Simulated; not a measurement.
# The (110) face of bcc W (6-atom slab): surface electronic structure, part 2 of 3

Wanted: the bands by layer, the work function or ionisation potential, and valence spectra of the (110) face of bcc W (6-atom slab). Spin–orbit coupling is left out of the bands unless a step names it.

What experiments report for this system:
- Work function, clean W(110), literature thermionic value: 5.25 eV (thermionic emission (literature); single crystal used for calibration; Literature thermionic value used here to calibrate the spectrometer). Quoted in “Viable thermionic emission from graphene-covered metals”, 2012, arxiv:1204.5260.
- Band energy, binding energy below Fermi level of the linear surface-band crossing at kx = 0.80 A^-1, ky = 0 (a figure caption prints 0.84 eV instead): 0.96 eV (spin-resolved time-of-flight momentum microscopy (ARPES); clean W(110) single-crystal surface; Paper is inconsistent: a figure caption reportedly prints 0.84 eV for this crossing; described as an anomalous surface resonance.). “Spin texture of time-reversal symmetry invariant surface states on W(110)”, 2016, pmc:4942615.
- Relaxation, clean W(110), change of second interlayer spacing d23: 0 % (earlier experiment quoted in table; clean W(110) surface; quoted from earlier experiment, printed as 0 without uncertainty; caption gives percentage of the bulk lattice constant). Quoted in “Strain relaxation in small adsorbate islands: O on W(110)”, 2008, arxiv:0804.3953.

DFT, PBE, plane-wave PAW, default files, scalar-relativistic.

So far, work function, upper face (eV): step 3 (relaxation) 4.83.

### 4. Bands by layer

This is the main run. States are solved along the surface zone's path and weighed by where they lie along the normal, since photoemission sees the top layers.

The input, input.yaml:

```yaml
crystal:
  lattice:
    - [2.7407019351, 0.0, 0.0]
    - [-3.6542692468, 2.5839585647, 0.0]
    - [0.0, 0.0, 24.1888687968]
  atoms:
    - { symbol: W, position: [1.0, 1.0, 0.730402105] }
    - { symbol: W, position: [1.0, 0.5, 0.6402335168] }
    - { symbol: W, position: [1.0, 1.0, 0.546256271] }
    - { symbol: W, position: [1.0, 0.5, 0.453743729] }
    - { symbol: W, position: [1.0, 1.0, 0.3597664832] }
    - { symbol: W, position: [1.0, 0.5, 0.269597895] }
kpoints:
  mp_grid: { grid: [24, 24, 1] }
scf:
  occupations: { method: fermi_dirac, width: 0.05 }
  n_extra_bands: 8
hamiltonian:
  xc: pbe
  pseudopotentials: { kind: paw }
output:
  forces: true
  write_potential: true
  volumetric_format: []
  efg: { contact_densities: true }
  dos:
    projected: true
    de: 0.05
    e_range: [-30, 12]
    method: { smearing: { sigma: 0.15, scheme: gaussian } }
  eigenstates:
    kpoints:
      - [0.5, 0.0, 0.0]
      - [0.45833333, 0.0, 0.0]
      - [0.41666667, 0.0, 0.0]
      - [0.375, 0.0, 0.0]
      - [0.33333333, 0.0, 0.0]
      - [0.29166667, 0.0, 0.0]
      # [... 32 more points ...]
      - [0.05, 0.05, 0.0]
      - [0.025, 0.025, 0.0]
    e_range: [-8.0, 4.0]
    unfold:
      supercell_matrix: [[1, 0, 0], [0, 1, 0], [0, 0, 1]]
      layers:
        axis: 3
        edges: [0.104232, 0.406754, 0.406854, 0.593145, 0.593245, 0.895767]
```

Launch:

```console
$ dft run input.yaml --threads 2 --pin off --max-ram 6144MiB --backend cpu --events-out ev --progress --plain --runs-dir out
```

Numbers of over 12 decimals in the logs are rounded to 6 here.

The log of the run:

```text
[...]
Crystal: 6 atoms, lattice volume = 171.302 Å³
Basis set: ecut = 420 eV, 3419 PW (Γ), exchange–correlation on 40×60×324 points (8 copies of the dense FFT grid, shifted against one another)
Bands: 50, of which v1, the nominal top of the filled ones, is band 42 counted from 1 (41 counted from 0)
Symmetry: 8 space group operations
[...]
k-points: 157 of 576
[...]
SCF iter   1: F=—  HF=-62306.103410 eV  |F-HF|=—  |Δ(HF+E_count)|=         —  Δρ=6.67e-3  dr2=5.04e-1  ethr=1.77e-3  ⟨swp⟩=8.2  Hψ=35503  notcnv=0  defer=3
[...]
SCF iter   8: F=-62306.076487 eV  HF=-62306.076487 eV  |F-HF|=7.28e-11  |Δ(HF+E_count)|=   3.41e-8  Δρ=1.82e-6  dr2=7.76e-9  ethr=1.19e-10  ⟨swp⟩=18.2  Hψ=67627  notcnv=0
SCF 1 converged in 8 iterations: F = -62306.076487 eV  dr2 = 7.76e-9
[...]
SCF converged after 8 iterations
Free energy (F): -62306.076487 eV
[...]
Internal energy: -62306.045350 eV  (E = F + TS)
E sigma→0 (E₀):  -62306.060919 eV
Entropy (-TS):   -0.031136 eV (-5.189 meV/atom)
Fermi energy:    10.510893 eV
[...]
--- Forces (eV/Å), atoms counted from 1 ---
  atom   1  W      0.00000000     0.00000000    -0.00558722
  atom   2  W      0.00000000     0.00000000    -0.01391937
  atom   3  W     -0.00000000     0.00000000     0.21304614
  atom   4  W      0.00000000     0.00000000    -0.21304614
  atom   5  W      0.00000000     0.00000000     0.01391937
  atom   6  W      0.00000000     0.00000000     0.00558722
  max |Σ_I F_I| component: 5.20e-18 eV/Å
[...]
atom   1  W  V_zz =   +33.391817   η = 0.0143   by run symmetry: allowed
            electrostatic potential = -14806.477609 V   contact ρ = 8822130.148921 e/Å³
  atom   2  W  V_zz =    -5.342893   η = 0.9896   by run symmetry: allowed
            electrostatic potential = -14806.477696 V   contact ρ = 8822104.536510 e/Å³
  atom   3  W  V_zz =    +1.220380   η = 0.4618   by run symmetry: allowed
            electrostatic potential = -14806.457620 V   contact ρ = 8822101.117767 e/Å³
  atom   4  W  V_zz =    +1.220380   η = 0.4618   by run symmetry: allowed
            electrostatic potential = -14806.457620 V   contact ρ = 8822101.117767 e/Å³
  atom   5  W  V_zz =    -5.342893   η = 0.9896   by run symmetry: allowed
            electrostatic potential = -14806.477696 V   contact ρ = 8822104.536510 e/Å³
  atom   6  W  V_zz =   +33.391817   η = 0.0143   by run symmetry: allowed
            electrostatic potential = -14806.477609 V   contact ρ = 8822130.148921 e/Å³
--- Band table (eV; the first three rows and the last of 157) ---
  k-point 0: bands = [... 38 lower, 9.2547, 9.2552, 9.3880, 9.5314, 10.2276, 10.5551, 11.1137, 11.4223, ... 4 higher]
  k-point 1: bands = [... 38 lower, 9.1886, 9.2414, 9.3494, 9.6005, 10.2956, 10.4614, 10.9859, 11.4909, ... 4 higher]
  k-point 2: bands = [... 38 lower, 9.0699, 9.1206, 9.4615, 9.7386, 10.2320, 10.4383, 10.7027, 11.6659, ... 4 higher]
  k-point 156: bands = [... 38 lower, 10.8193, 11.0919, 11.0934, 11.5566, 11.7075, 12.2261, 12.2502, 12.9757, ... 4 higher]
```

Wall time 72 s (2 threads of Arm Neoverse V1, shared host); peak memory 1.1 GiB.

This step gave:

- free energy: -62306.0765 eV
- energy at zero smearing: -62306.0609 eV
- smearing term TS: 0.03114 eV
- Fermi energy: 10.51 eV
- share of occupied states in no projected shell: 0.0228 of the occupied states in the window
- DOS at the Fermi level: 3.742 states/eV/cell
- work function, upper face: 4.825 eV
- work function, lower face: 4.825 eV

A(k,E), total over k along the path and E. Zero: Fermi level.

Values in eV⁻¹, 12 rows by 16 columns, each cell a mean:
```
1.46 2.09 1.83 2.33 2.51 0.92 0.98 0.98 2.62 2.78 2.42 1.93 2.24 2.56 1.29 1.06
1.02 2.30 1.73 2.55 2.78 1.15 2.17 1.57 2.45 2.92 2.66 1.40 2.37 2.85 1.24 2.08
1.91 2.13 3.38 4.50 4.71 2.85 1.45 1.93 2.43 1.61 2.66 2.77 3.76 5.42 3.09 1.81
1.13 2.90 3.84 4.32 4.74 4.57 2.14 3.05 2.55 1.98 3.36 4.91 4.49 4.38 5.26 2.40
2.39 3.58 4.51 2.92 2.69 4.37 2.46 4.40 3.61 2.41 3.42 4.26 3.50 2.24 4.27 2.97
2.12 4.58 5.38 2.66 2.37 3.31 4.79 4.38 3.24 3.33 4.44 3.72 2.90 2.31 2.91 4.52
2.69 4.74 2.26 0.83 0.57 1.08 1.45 1.77 2.53 2.65 3.10 2.61 0.99 0.59 0.88 1.40
3.57 3.46 1.76 0.78 0.49 2.14 2.41 2.20 4.02 4.95 3.96 1.98 1.14 0.29 1.79 2.35
4.06 0.75 1.48 1.26 1.30 1.74 2.45 2.98 2.14 2.21 1.56 1.93 1.53 0.78 1.86 2.26
1.69 0.23 1.07 1.93 2.02 1.82 2.72 1.79 1.25 0.98 0.31 1.25 1.58 2.36 1.36 2.78
0.33 0.12 0.74 1.07 1.14 1.32 0.54 0.32 0.30 0.26 0.14 0.71 1.08 1.21 1.38 0.63
0.14 0.08 0.45 0.91 0.98 0.75 0.17 0.13 0.12 0.12 0.09 0.33 0.99 1.03 0.96 0.18
```
Columns: k along the path (Å⁻¹) from 0 to 7.48 (not evenly spaced); rows upwards: E (eV) from -7.7 to 0.353.

A(k,E), top over k along the path and E. Zero: Fermi level.

Ten even steps from '_' (0.02 eV⁻¹) to '@' (2.25 eV⁻¹), each cell a mean:
```
::--==..::--------::__::..::__==++========::--::------......
....++::::--++++++::..::......::--==------::::==++++==__::..
....--++::::==--++....----::::::++++++--++....==--==--__----
::..::++==--++++++--::::::--..--==::++**----::++++++==::::::
::::::++++++**@@**++++::....--==::::::==--==++==@@%%++++--..
..::--******%%%%%%##==::----==++....::--++++####%%%%##**----
....--==******++**%%**--::--++==--::::==**##****++++####==::
::--====**++==::--**##--..--%%==--::::====##**++::--++##==..
==--++**##++------==**++==++%%##========++++**==----==++**==
::--==%%%%**------++**##%%%%####====####**==++==----==++**%%
..==##****++--::::::::==++==--==--==++++++==------::::::--++
::++##==----..______....::..::------========::..______....::
--++%%==--::______..::....::::======++==------________::::..
++++====::--______::========--++######**==--::..______======
++**::::::::______--::----::----==++++====::::::____::::::--
**==__......::__..--::--======------::..::::..::____--::----
++::____::..--..--..::====----::::::______::..--..::--..--==
::______....--==--..::----::........______......====..::----
__________::..::....::....________________......::::..::....
__________............______________________..........::____
__________..........________________________............____
__________..__..__::________________________..........______
```
Columns: k along the path (Å⁻¹) from 0 to 7.48 (not evenly spaced); rows upwards: E (eV) from -7.7 to 0.353.

A(k,E), middle over k along the path and E. Zero: Fermi level.

Values in eV⁻¹, 12 rows by 16 columns, each cell a mean:
```
0.43 0.44 0.56 0.50 0.51 0.20 0.26 0.24 0.77 0.85 0.63 0.51 0.52 0.50 0.28 0.25
0.34 0.37 0.42 0.66 0.68 0.24 0.79 0.44 0.63 0.56 0.45 0.26 0.59 0.74 0.26 0.66
0.69 0.46 0.84 1.31 1.35 0.68 0.53 0.59 0.69 0.53 0.68 0.61 1.02 1.64 0.61 0.69
0.38 0.94 0.98 1.52 1.80 1.56 0.71 0.96 0.84 0.79 1.25 1.65 1.50 1.71 1.84 0.77
0.72 1.29 1.65 1.17 1.04 1.51 0.65 1.34 1.20 0.75 1.20 1.50 1.41 0.84 1.61 0.80
0.83 1.52 2.10 0.93 0.85 1.39 1.74 1.72 0.95 1.00 1.54 1.49 1.06 0.81 1.18 1.72
0.80 1.64 0.75 0.33 0.22 0.37 0.60 0.61 0.81 0.79 0.96 0.83 0.35 0.23 0.30 0.56
0.95 1.54 0.58 0.22 0.14 0.54 0.68 0.62 1.56 1.89 1.52 0.59 0.32 0.09 0.45 0.64
1.64 0.34 0.57 0.35 0.34 0.56 0.66 1.02 0.77 0.87 0.76 0.76 0.45 0.18 0.61 0.62
0.77 0.09 0.43 0.60 0.61 0.68 1.25 0.87 0.59 0.46 0.13 0.50 0.53 0.65 0.47 1.24
0.14 0.05 0.27 0.42 0.46 0.51 0.25 0.14 0.13 0.11 0.06 0.30 0.38 0.52 0.51 0.29
0.05 0.03 0.18 0.30 0.32 0.31 0.07 0.05 0.05 0.05 0.03 0.15 0.33 0.38 0.35 0.07
```
Columns: k along the path (Å⁻¹) from 0 to 7.48 (not evenly spaced); rows upwards: E (eV) from -7.7 to 0.353.

Peaks of A(k,E) at the labelled points: for each region the eleven nearest the zero at most, each over 6 % of that point's highest, and the highest may be left out; weight and spread sum the levels within three half widths or 0.3 eV, so near peaks share levels. Peaks of the spectral function, the first 40 of 95 rows:

| point | weight on | E (eV) | A (1/eV) | weight near the peak | rms spread of levels (eV) |
| --- | --- | --- | --- | --- | --- |
| (½,0) | total | -5.64 | 4.819 | 6 | 0.323 |
| (½,0) | total | -5.44 | 4.761 | 5 | 0.243 |
| (½,0) | total | -4.62 | 4.079 | 4 | 0.354 |
| (½,0) | total | -4.06 | 2.351 | 3 | 0.266 |
| (½,0) | total | -3.3 | 2.149 | 1 | 0 |
| (½,0) | total | -2.6 | 3.397 | 2 | 0.038 |
| (½,0) | top | -5.38 | 1.465 | 1.573 | 0.255 |
| (½,0) | top | -5.08 | 1.319 | 2.09 | 0.382 |
| (½,0) | top | -4.62 | 1.622 | 1.574 | 0.341 |
| (½,0) | top | -4.08 | 0.795 | 1.154 | 0.254 |
| (½,0) | top | -3.3 | 0.564 | 0.229 | 0 |
| (½,0) | top | -2.6 | 1.26 | 0.756 | 0.038 |
| (½,0) | top | -1.1 | 0.8 | 0.637 | 0.13 |
| (½,0) | middle | -5.64 | 2.113 | 2.377 | 0.292 |
| (½,0) | middle | -4.62 | 0.835 | 0.852 | 0.378 |
| (½,0) | middle | -4.06 | 0.763 | 0.692 | 0.282 |
| (½,0) | middle | -3.3 | 1.02 | 0.541 | 0 |
| (½,0) | middle | -2.62 | 0.889 | 0.487 | 0.034 |
| (½,0) | middle | -1.24 | 0.897 | 0.726 | 0.13 |
| Γ | total | -7.52 | 1.753 | 1 | 0 |
| Γ | total | -6.18 | 3.601 | 3 | 0.175 |
| Γ | total | -3.24 | 2.626 | 3 | 0.318 |
| Γ | total | -2.74 | 2.429 | 2 | 0.242 |
| Γ | total | -1.26 | 7.325 | 7 | 0.212 |
| Γ | total | -0.26 | 2.749 | 2 | 0.164 |
| Γ | total | 0.02 | 2.699 | 3 | 0.366 |
| Γ | top | -7.52 | 0.556 | 0.317 | 0 |
| Γ | top | -6.18 | 1.433 | 1.04 | 0.145 |
| Γ | top | -3.24 | 0.969 | 0.963 | 0.292 |
| Γ | top | -2.74 | 0.762 | 0.74 | 0.238 |
| Γ | top | -1.26 | 2.644 | 2.385 | 0.197 |
| Γ | top | -0.26 | 1.135 | 0.89 | 0.164 |
| Γ | top | 0.02 | 1.134 | 1.27 | 0.357 |
| Γ | middle | -7.52 | 0.641 | 0.365 | 0 |
| Γ | middle | -6.54 | 1.14 | 0.919 | 0.167 |
| Γ | middle | -3.5 | 1.058 | 0.677 | 0.11 |
| Γ | middle | -2.74 | 0.904 | 0.52 | 0.207 |
| Γ | middle | -1.9 | 1.706 | 1.962 | 0.258 |
| Γ | middle | -1.56 | 2.004 | 3.153 | 0.382 |
| Γ | middle | -1.28 | 2.033 | 2.228 | 0.239 |

The DOS has structure finer than the step of the table below, so its rows give means over 0.5 eV, whole bins alone (the curve runs from -11.2 to 0.125 eV). Peaks (eV: height): total -4.58: 6.61, -2.98: 9.91, -1.98: 8.49; W 5d -4.58: 5.51, -2.98: 9.41, -2.08: 7.37; W 6s -5.97: 1.39, -1.88: 0.742; W 6p* -4.58: 0.129, -2.98: 0.234, -1.88: 0.382.

* holds the states left over by the projection beside any projected weight of its own. Table of DOS by E, zero at the Fermi level; means over each step; values in states/eV/cell:

| E (eV) | total | W 5d | W 6s | W 6p* |
| --- | --- | --- | --- | --- |
| -10.0 | 2.5e-5 | 0 | 2.5e-5 | 0 |
| -9.5 | 0.0547 | 1.1e-4 | 0.0541 | 4.4e-4 |
| -9.0 | 0.197 | 0.00116 | 0.193 | 0.00262 |
| -8.5 | 0.354 | 0.00693 | 0.339 | 0.00732 |
| -8.0 | 0.445 | 0.0176 | 0.416 | 0.0118 |
| -7.5 | 0.616 | 0.0501 | 0.547 | 0.0187 |
| -7.0 | 0.819 | 0.111 | 0.681 | 0.0266 |
| -6.5 | 1.26 | 0.355 | 0.864 | 0.0371 |
| -6.0 | 3.05 | 1.73 | 1.26 | 0.0568 |
| -5.5 | 4.09 | 2.84 | 1.18 | 0.0728 |
| -5.0 | 5.05 | 3.96 | 0.991 | 0.0946 |
| -4.5 | 6.02 | 5.07 | 0.838 | 0.118 |
| -4.0 | 3.38 | 3.04 | 0.261 | 0.0783 |
| -3.5 | 5.93 | 5.72 | 0.0929 | 0.115 |
| -3.0 | 9.31 | 8.87 | 0.224 | 0.217 |
| -2.5 | 6.81 | 6.27 | 0.328 | 0.211 |
| -2.0 | 8.04 | 7.04 | 0.655 | 0.347 |
| -1.5 | 7.03 | 6.05 | 0.647 | 0.325 |
| -1.0 | 4.40 | 3.60 | 0.490 | 0.314 |
| -0.5 | 3.47 | 2.83 | 0.357 | 0.285 |

This run's widths, added to any smearing of the DOS itself: Gaussian 0.1 eV, Lorentzian 0.05 eV plus 0.08 an eV of depth. Table of intensity by binding energy, zero at the Fermi level; values in % of the maximum within 13 eV:

| binding energy (eV) | 21.2 eV | 150 eV | 400 eV | 1486.7 eV | 5950 eV |
| --- | --- | --- | --- | --- | --- |
| -1.0 | 1.26 | 1.35 | 1.29 | 1.28 | 1.31 |
| -0.5 | 2.03 | 2.17 | 2.08 | 2.04 | 2.10 |
| 0.0 | 21.3 | 23.0 | 21.7 | 21.2 | 21.8 |
| 0.5 | 38.0 | 41.5 | 38.8 | 37.7 | 38.6 |
| 1.0 | 48.6 | 53.0 | 49.7 | 48.5 | 49.8 |
| 1.5 | 78.1 | 83.2 | 79.4 | 77.9 | 79.3 |
| 2.0 | 87.1 | 90.2 | 88.3 | 87.7 | 89.2 |
| 2.5 | 79.6 | 80.7 | 80.0 | 79.7 | 80.3 |
| 3.0 | 99.6 | 99.6 | 99.6 | 99.6 | 99.6 |
| 3.5 | 68.7 | 67.9 | 68.8 | 69.2 | 69.3 |
| 4.0 | 45.0 | 46.6 | 45.8 | 45.6 | 46.5 |
| 4.5 | 55.3 | 59.2 | 57.3 | 56.6 | 58.8 |
| 5.0 | 45.3 | 50.0 | 47.9 | 47.3 | 50.2 |
| 5.5 | 32.7 | 38.2 | 35.7 | 35.0 | 38.4 |
| 6.0 | 20.4 | 26.1 | 23.5 | 22.6 | 26.2 |
| 6.5 | 8.79 | 13.6 | 11.3 | 10.5 | 13.4 |
| 7.0 | 4.24 | 8.16 | 6.23 | 5.58 | 7.84 |
| 7.5 | 2.49 | 5.64 | 4.08 | 3.55 | 5.36 |
| 8.0 | 1.59 | 4.04 | 2.83 | 2.42 | 3.83 |
| 8.5 | 1.11 | 2.97 | 2.05 | 1.74 | 2.81 |
| 9.0 | 0.814 | 2.00 | 1.42 | 1.22 | 1.91 |
| 9.5 | 0.631 | 1.26 | 0.951 | 0.846 | 1.21 |
| 10.0 | 0.510 | 0.811 | 0.664 | 0.614 | 0.791 |
| 10.5 | 0.424 | 0.608 | 0.518 | 0.488 | 0.595 |
| 11.0 | 0.360 | 0.488 | 0.426 | 0.405 | 0.480 |

Maxima picked by a test of local sharpness, so broad peaks and shoulders can be missing; peaks within 0.45 eV of a curve's cut are left out. Valence peaks, by row:

```
photon energy (eV)  binding energy (eV)  height (% of the maximum within 13 eV)  main shell  its share (%)
              21.2                 4.55                                   55.62        W 5d          99.78
              21.2                    3                                     100        W 5d          99.87
              21.2                    2                                   87.33        W 5d          99.74
              21.2                 0.35                                   39.27        W 5d          99.51
               150                 4.55                                   59.71        W 5d          90.72
               150                    3                                     100        W 5d          97.86
               150                 1.95                                   90.58        W 5d           94.7
               150                 0.35                                   42.94        W 5d          92.58
               400                 4.55                                   57.69        W 5d          95.34
               400                    3                                     100        W 5d          98.95
               400                    2                                   88.61        W 5d          97.36
               400                 0.35                                   40.14        W 5d           96.2
              1487                 4.55                                   57.06        W 5d           96.9
              1487                    3                                     100        W 5d          99.28
              1487                    2                                   87.94        W 5d          98.18
              1487                 0.35                                   39.04        W 5d          97.36
              5950                 4.55                                   59.34        W 5d          92.15
              5950                    3                                     100        W 5d          98.14
              5950                    2                                   89.46        W 5d          95.34
              5950                 0.35                                   40.02        W 5d           93.4
```

From the Fermi level. Planar mean, electrostatic potential against z:

z (Å), planar mean, electrostatic potential (eV) and a bar from the least value:
```
      0.0        4.8 ##############################
      0.5        4.8 ##############################
      1.0        4.8 ##############################
      1.5        4.8 ##############################
      2.0        4.8 ##############################
      2.5        4.8 ##############################
      3.0        4.8 ##############################
      3.5        4.8 ##############################
      4.0        4.7 ##############################
      4.5        4.3 #############################
      5.0        2.9 ############################
      5.5       -1.3 #######################
      6.0      -13.5 ##########
      6.5      -21.6 #
      7.0      -14.8 ########
      7.5       -3.9 ####################
      8.0       -9.1 ###############
      8.5      -20.9 #
      9.0      -19.3 ###
      9.5       -6.6 #################
     10.0       -3.4 #####################
     10.5      -15.1 ########
     11.0      -22.1 
     11.5      -13.8 #########
     12.0       -3.3 #####################
     12.5       -8.7 ###############
     13.0      -20.7 ##
     13.5      -19.4 ###
     14.0       -6.8 #################
     14.5       -3.4 #####################
     15.0      -14.9 ########
     15.5      -22.2 
     16.0      -14.2 #########
     16.5       -3.8 ####################
     17.0       -9.8 ##############
     17.5      -20.8 ##
     18.0      -18.0 #####
     18.5       -5.0 ###################
     19.0        1.9 ###########################
     19.5        3.9 #############################
     20.0        4.6 ##############################
     20.5        4.7 ##############################
     21.0        4.8 ##############################
     21.5        4.8 ##############################
     22.0        4.8 ##############################
     22.5        4.8 ##############################
     23.0        4.8 ##############################
     23.5        4.8 ##############################
     24.0        4.8 ##############################
```

(Part 2 of 3 ends here.)

[Logs are printed without paths, hosts, clocks, repeated set-up lines and the standing remarks that a program may print on its own settings, such as how far it seeks lower states.]

[Hosts, paths, dates, database ids (printed as entryN), source tags and the programs' standing remarks are cut or masked in the printed files.]

[Maps of the electrostatic potential energy from the program leave out the sawtooth potential of an applied field or a dipole correction, so their vacuum need not be flat; work functions include it.]
